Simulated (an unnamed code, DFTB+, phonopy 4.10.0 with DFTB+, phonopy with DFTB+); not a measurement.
# LiHg (Pm-3m): cheap methods against DFT phonons, part 2 of 2

What does a cheap method lose on the vibrations of LiHg (Pm-3m)?

unnamed code; DFT PBEsol, scalar-relativistic, plane waves, PAW (first level; the others are named where they enter).

So far, highest frequency (cm⁻¹): step 7 (from forces to phonons, DFTB+ GFN1-xTB) 332.

The database entry behind the starting cell differs from later determinations by our own check (0.1 to 0.3 % short, probably kX units), so it need not match the best structure at ambient conditions.

## 11. Force constants by phonopy, DFTB+ GFN1-xTB (own cell)

File phonons.py:

```python
import numpy as np
import phonopy

ph = phonopy.load('phonopy_disp.yaml', produce_fc=False, is_nac=False)
f = np.load('forces.npy')
ph.forces = f - f.mean(axis=1, keepdims=True)
ph.produce_force_constants()
ph.symmetrize_force_constants()
ph.run_mesh([3, 3, 3], is_gamma_center=True)
m = ph.get_mesh_dict()
for q, w, x in zip(m['qpoints'], m['weights'], m['frequencies']):
    print('q', np.round(q, 4), 'weight', w, 'THz', np.round(x, 3))
ph.run_mesh([15, 15, 15], is_gamma_center=True)
ph.run_thermal_properties(temperatures=[100, 300], cutoff_frequency=0.05)
for t, F, S, C in zip(*ph.thermal_properties.thermal_properties):
    print(f'T {t:.0f} K  F {F:.3f} kJ/mol  S {S:.3f} J/K/mol  Cv {C:.3f} J/K/mol')
```

Run with:

```console
> python phonons.py
```

Worked out from the results:

| Quantity | Value |
| --- | --- |
| share of modes beyond 3i cm⁻¹ on the dense interpolated mesh | 0.6821 |
| lowest frequency on the path | -161.5 cm⁻¹ |
| highest optical zone-centre mode (no LO-TO term) | -147.5 cm⁻¹ |
| lowest optical zone-centre mode | -147.5 cm⁻¹ |
| lowest mode on the q mesh (acoustic ones at the zone centre apart) | -150.2 cm⁻¹ |

No LO-TO term; unit eigenvectors of the mass-weighted matrix. The modes at Γ (shares of kinetic energy by element, %) (negative means imaginary):

| mode | frequency (cm⁻¹) | symmetry | Li % | Hg % |
| --- | --- | --- | --- | --- |
| 1 | -147.5 | T1u | 97 | 3 |
| 2 | -147.5 | T1u | 97 | 3 |
| 3 | -147.5 | T1u | 97 | 3 |
| 4 | 0.0 | T1u | 3 | 97 |
| 5 | 0.0 | T1u | 3 | 97 |
| 6 | 0.0 | T1u | 3 | 97 |

Displacements in mode 2 (-147.5 cm⁻¹), the largest set to 1:
```
Li1  0.00  0.00  1.00
Hg2  0.00  0.00 -0.03
```

Frequencies (cm⁻¹) at each irreducible wavevector; negative means imaginary. Frequencies by wavevector:

| q (fractions) | star | mode 1 | mode 2 | mode 3 | mode 4 | mode 5 | mode 6 |
| --- | --- | --- | --- | --- | --- | --- | --- |
| 0 0 0 | 1 | -147.5 | -147.5 | -147.5 | 0 | 0 | 0 |
| 0.3333 0 0 | 6 | -143.7 | -143.7 | -29.85 | -29.85 | -5.7 | 32.34 |
| 0.3333 0.3333 0 | 12 | -142.4 | -111.8 | -57.29 | -34.34 | 28.84 | 31.88 |
| 0.3333 0.3333 0.3333 | 8 | -150.2 | -150.2 | -89.76 | 25.58 | 28.54 | 28.54 |

Phonopy, no LO-TO term. Phonon branches along the path, in cm⁻¹:

| point | branch 1 | branch 2 | branch 3 | branch 4 | branch 5 | branch 6 |
| --- | --- | --- | --- | --- | --- | --- |
| Γ | -148 | -148 | -148 | 0 | 0 | 0 |
| halfway | -145 | -145 | -85 | -25 | -25 | 24 |
| X | -143 | -143 | -34 | -34 | 39 | 84 |
| halfway | -142 | -117 | -35 | -26 | 28 | 39 |
| M | -142 | -85 | -85 | -36 | 40 | 40 |
| halfway | -144 | -129 | -66 | -30 | 17 | 22 |
| Γ | -148 | -148 | -148 | 0 | 0 | 0 |
| halfway | -144 | -144 | -42 | 9 | 18 | 18 |
| R | -161 | -161 | -161 | 37 | 37 | 37 |
| halfway | -158 | -109 | -91 | 8 | 13 | 38 |
| X | -143 | -143 | -34 | -34 | 39 | 84 |
| jump to R | -161 | -161 | -161 | 37 | 37 | 37 |
| halfway | -152 | -129 | -129 | 3 | 38 | 38 |
| M | -142 | -85 | -85 | -36 | 40 | 40 |

The phonon density of states has structure finer than the step of the table below, so its rows give means over 10 cm⁻¹, whole bins alone (the curve runs from -171 to 94 cm⁻¹). Peaks (cm⁻¹: height): Hg -32.6: 0.0633, 35.7: 0.112; Li -144.2: 0.112, -50.9: 0.0207.

Phonopy on the run's constants, 13x13x13 mesh, Gaussian sigma 2.0 cm-1. Phonon density of states against wavenumber; means over each step; values in 1/cm⁻¹/cell:

| wavenumber (cm⁻¹) | Hg | Li |
| --- | --- | --- |
| -160 | 1.7e-6 | 0.0153 |
| -150 | 2.7e-4 | 0.0598 |
| -140 | 3.9e-4 | 0.0607 |
| -130 | 1.3e-4 | 0.0262 |
| -120 | 1.5e-4 | 0.0249 |
| -110 | 1.2e-4 | 0.0211 |
| -100 | 8.9e-5 | 0.00872 |
| -90 | 1.6e-4 | 0.0114 |
| -80 | 1.7e-4 | 0.0101 |
| -70 | 1.5e-4 | 0.00747 |
| -60 | 2.0e-4 | 0.00977 |
| -50 | 4.7e-4 | 0.0182 |
| -40 | 0.00836 | 0.00444 |
| -30 | 0.0566 | 0.00384 |
| -20 | 0.0349 | 0.00132 |
| -10 | 0.0213 | 0.00101 |
| 0 | 0.00512 | 9.8e-5 |
| 10 | 0.0194 | 5.0e-4 |
| 20 | 0.0290 | 0.00123 |
| 30 | 0.0631 | 0.00418 |
| 40 | 0.0595 | 0.00159 |
| 50 | 1.1e-4 | 0.00306 |
| 60 | 2.6e-5 | 0.00255 |
| 70 | 3.6e-6 | 0.00134 |
| 80 | 0 | 0.00114 |

The thermal lines of the log leave the imaginary modes out and are not taken as results.

The highest mode goes from 331 cm⁻¹ in the first level to 84 cm⁻¹, in a cell 99.4 % larger, which alone would push it that way. An imaginary mode of 150i cm⁻¹ appears.

## 12. The two compared: unnamed-code PBEsol and DFTB+ GFN1-xTB (own cell)

Modes are paired by rank here, not by symmetry.

Worked out from the results:

- root-mean-square difference: 271.7 cm⁻¹
- largest difference: 422.6 cm⁻¹
- root-mean-square difference on the path: 236.9 cm⁻¹
- largest difference on the path: 330.3 cm⁻¹

The 12 of 21 modes that differ most. Frequencies side by side:

| q (reciprocal lattice) | mode | unnamed-code PBEsol (cm⁻¹) | DFTB+ GFN1-xTB (own cell) (cm⁻¹) |
| --- | --- | --- | --- |
| 0 0 0 | 4 | 275.1 | -147.5 |
| 0 0 0 | 5 | 275.1 | -147.5 |
| 0 0 0 | 6 | 275.1 | -147.5 |
| 0 0 0.3333 | 4 | 291.1 | -29.85 |
| 0 0 0.3333 | 5 | 291.1 | -5.7 |
| 0 0 0.3333 | 6 | 314.3 | 32.34 |
| 0 0.3333 0.3333 | 4 | 281.2 | -34.34 |
| 0 0.3333 0.3333 | 5 | 302.7 | 28.84 |
| 0 0.3333 0.3333 | 6 | 307.8 | 31.88 |
| 0.3333 0.3333 0.3333 | 4 | 305.5 | 25.58 |
| 0.3333 0.3333 0.3333 | 5 | 313.9 | 28.54 |
| 0.3333 0.3333 0.3333 | 6 | 313.9 | 28.54 |

Lines: unnamed-code PBEsol. The phonon branches at the labelled points (cm⁻¹):

| point | branch 1 | branch 2 | branch 3 | branch 4 | branch 5 | branch 6 |
| --- | --- | --- | --- | --- | --- | --- |
| Γ | 0 | 0 | 0 | 275 | 275 | 275 |
| halfway | 40 | 40 | 49 | 286 | 286 | 302 |
| X | 53 | 53 | 66 | 296 | 296 | 326 |
| halfway | 42 | 49 | 54 | 284 | 300 | 315 |
| M | 22 | 22 | 56 | 271 | 304 | 304 |
| halfway | 31 | 48 | 57 | 285 | 298 | 304 |
| Γ | 0 | 0 | 0 | 275 | 275 | 275 |
| halfway | 48 | 48 | 52 | 298 | 302 | 302 |
| R | 62 | 62 | 62 | 331 | 331 | 331 |
| halfway | 45 | 48 | 58 | 295 | 308 | 316 |
| X | 53 | 53 | 66 | 296 | 296 | 326 |
| R | 62 | 62 | 62 | 331 | 331 | 331 |
| halfway | 49 | 49 | 59 | 302 | 317 | 317 |
| M | 22 | 22 | 56 | 271 | 304 | 304 |

The same for DFTB+ GFN1-xTB (own cell):

| point | branch 1 | branch 2 | branch 3 | branch 4 | branch 5 | branch 6 |
| --- | --- | --- | --- | --- | --- | --- |
| Γ | -148 | -148 | -148 | 0 | 0 | 0 |
| X | -143 | -143 | -34 | -34 | 39 | 84 |
| M | -142 | -85 | -85 | -36 | 40 | 40 |
| Γ | -148 | -148 | -148 | 0 | 0 | 0 |
| R | -161 | -161 | -161 | 37 | 37 | 37 |
| X | -143 | -143 | -34 | -34 | 39 | 84 |
| R | -161 | -161 | -161 | 37 | 37 | 37 |
| M | -142 | -85 | -85 | -36 | 40 | 40 |

Differences on the mesh leave out the acoustic modes at Γ and count each listed wavevector once.

The largest difference on the solved modes is 422.6 cm⁻¹, 128 % of the first level's highest frequency, between 275 and 148i cm⁻¹ as paired by rank.

## 13. The level's own cell, DFTB+ GFN2-xTB

A level has its own equilibrium cell, which is sought here; levels that aren't relaxed below take the first one's cell. Extended tight binding keeps a minimal basis and fitted matrix elements, to save cost against DFT; its parameters were fitted to molecules.

This step: GFN2-xTB tight binding, periodic (DFTB+ 25.1).

File relax.py:

```python
import os
import numpy as np
from ase.io import read, write
from ase.units import Rydberg
from ase.calculators.dftb import Dftb
from ase.constraints import FixSymmetry
from ase.optimize import BFGS
from ase.filters import FrechetCellFilter

def calculator(label):
    return Dftb(label=label, directory=label, kpts={'size': (12, 12, 12), 'gamma': True}, Hamiltonian_='xTB', Hamiltonian_Method='GFN2-xTB', Hamiltonian_SCCTolerance=1e-8, Hamiltonian_MaxSCCIterations=200, Hamiltonian_Filling='Fermi { Temperature [K] = 1160 }', Hamiltonian_Mixer='Broyden { MixingParameter = 0.1 }')

atoms = read('POSCAR')
atoms.set_constraint(FixSymmetry(atoms))
atoms.calc = calculator('relax')
opt = BFGS(FrechetCellFilter(atoms), trajectory='relax.traj')
if not opt.run(fmax=0.002, steps=60):
    raise RuntimeError('relaxation not converged')
print('cell', atoms.cell.cellpar().round(4), 'volume per atom', round(atoms.get_volume() / len(atoms), 4))
atoms.set_constraint()
if not os.environ.get('OMPI_COMM_WORLD_RANK', '0').strip('0'):
    write('POSCAR_relaxed', atoms, format='vasp', direct=True, parallel=False)
```

File POSCAR:

```
Li Hg
 1.0000000000000000
     3.2572816512627507   -0.0000000000000000    0.0000000000000000
    -0.0000000000000000    3.2572816512627507    0.0000000000000000
     0.0000000000000000    0.0000000000000000    3.2572816512627507
 Li  Hg 
   1   1
Direct
 -0.0000000000000000 -0.0000000000000000 -0.0000000000000000
  0.5000000000000000  0.5000000000000000  0.5000000000000000
```

Run with:

```console
> OMP_NUM_THREADS=2 python relax.py
```

The run was cut off at its time limit.

The time allotted to this level ran out, so this level gives no phonons.

## 14. The ladder

Results are set side by side.

No LO-TO term in any row. Ladder, by row:

| level | volume (Å³/atom) | highest (cm⁻¹) | mean of the real modes (cm⁻¹) | deepest imaginary point, path included (cm⁻¹; 0: none) | zero-point energy (eV/cell) | CPU time (s) |
| --- | --- | --- | --- | --- | --- | --- |
| unnamed-code PBEsol | 17.28 | 330.9 | 174.3 | 0 | 0.06481 | 255.3 |
| DFTB+ GFN1-xTB | 17.28 | 332.4 | 157.7 | 0 | 0.05866 | – |
| DFTB+ GFN1-xTB (own cell) | 34.46 | 84 | 30.2 | -161.5 | – | – |

The highest mode spans 84.0 to 332.4 cm⁻¹ over the rows.

## 15. Summary of results

```json
{"space group after relaxation": "Pm-3m", "volume per atom": "17.3 Å³", "highest optical zone-centre mode (no LO-TO term) (first level)": "275.1 cm⁻¹", "lowest mode on the q mesh (acoustic ones at the zone centre apart) (first level)": "32.5 cm⁻¹", "zero-point energy per atom (first level)": "32.4 meV", "heat capacity at 300 K (first level)": "22.9 J/(mol atoms K)", "highest frequency, unnamed-code PBEsol": "330.9 cm⁻¹", "highest frequency, DFTB+ GFN1-xTB": "332.4 cm⁻¹", "highest frequency, DFTB+ GFN1-xTB (own cell)": "84 cm⁻¹"}
```

**Reading.** In the first level's cell, DFTB+ GFN1-xTB misses unnamed-code PBEsol by 11 % of its highest frequency (root mean square). Each in its own relaxed cell, DFTB+ GFN1-xTB misses unnamed-code PBEsol by 82 % of its highest frequency (root mean square). With unnamed-code PBEsol, LiHg is stable on the wavevectors solved, and its spectrum reaches 331 cm⁻¹. Imaginary modes count as negative numbers here; near zero a small change of the force constants moves a frequency far, so these shares overstate differences in soft modes and another measure could rank the levels otherwise. Where modes are paired by rank, a crossing of modes can hide larger changes than these shares show. No phonons were obtained from DFTB+ GFN2-xTB. On stability, DFTB+ GFN1-xTB (own cell) disagrees with the reference. Fitted and semiempirical models are trusted only near the systems that they were fitted to. These are harmonic frequencies at zero temperature: anharmonic shifts and linewidths and thermal expansion are left out. Spin-orbit coupling is left out, which can matter for the heavy elements here. In a metal the frequencies hang on the k mesh and the smearing, most of all near Kohn anomalies.

[Host names and launcher messages were left out of these logs when they were recorded.]

[Logs are printed without paths, hosts, clocks, repeated set-up lines and the standing remarks that a program may print on its own settings, such as how far it seeks lower states.]

[Hosts, paths, dates, database ids (printed as entryN), source tags and the programs' standing remarks are cut or masked in the printed files.]
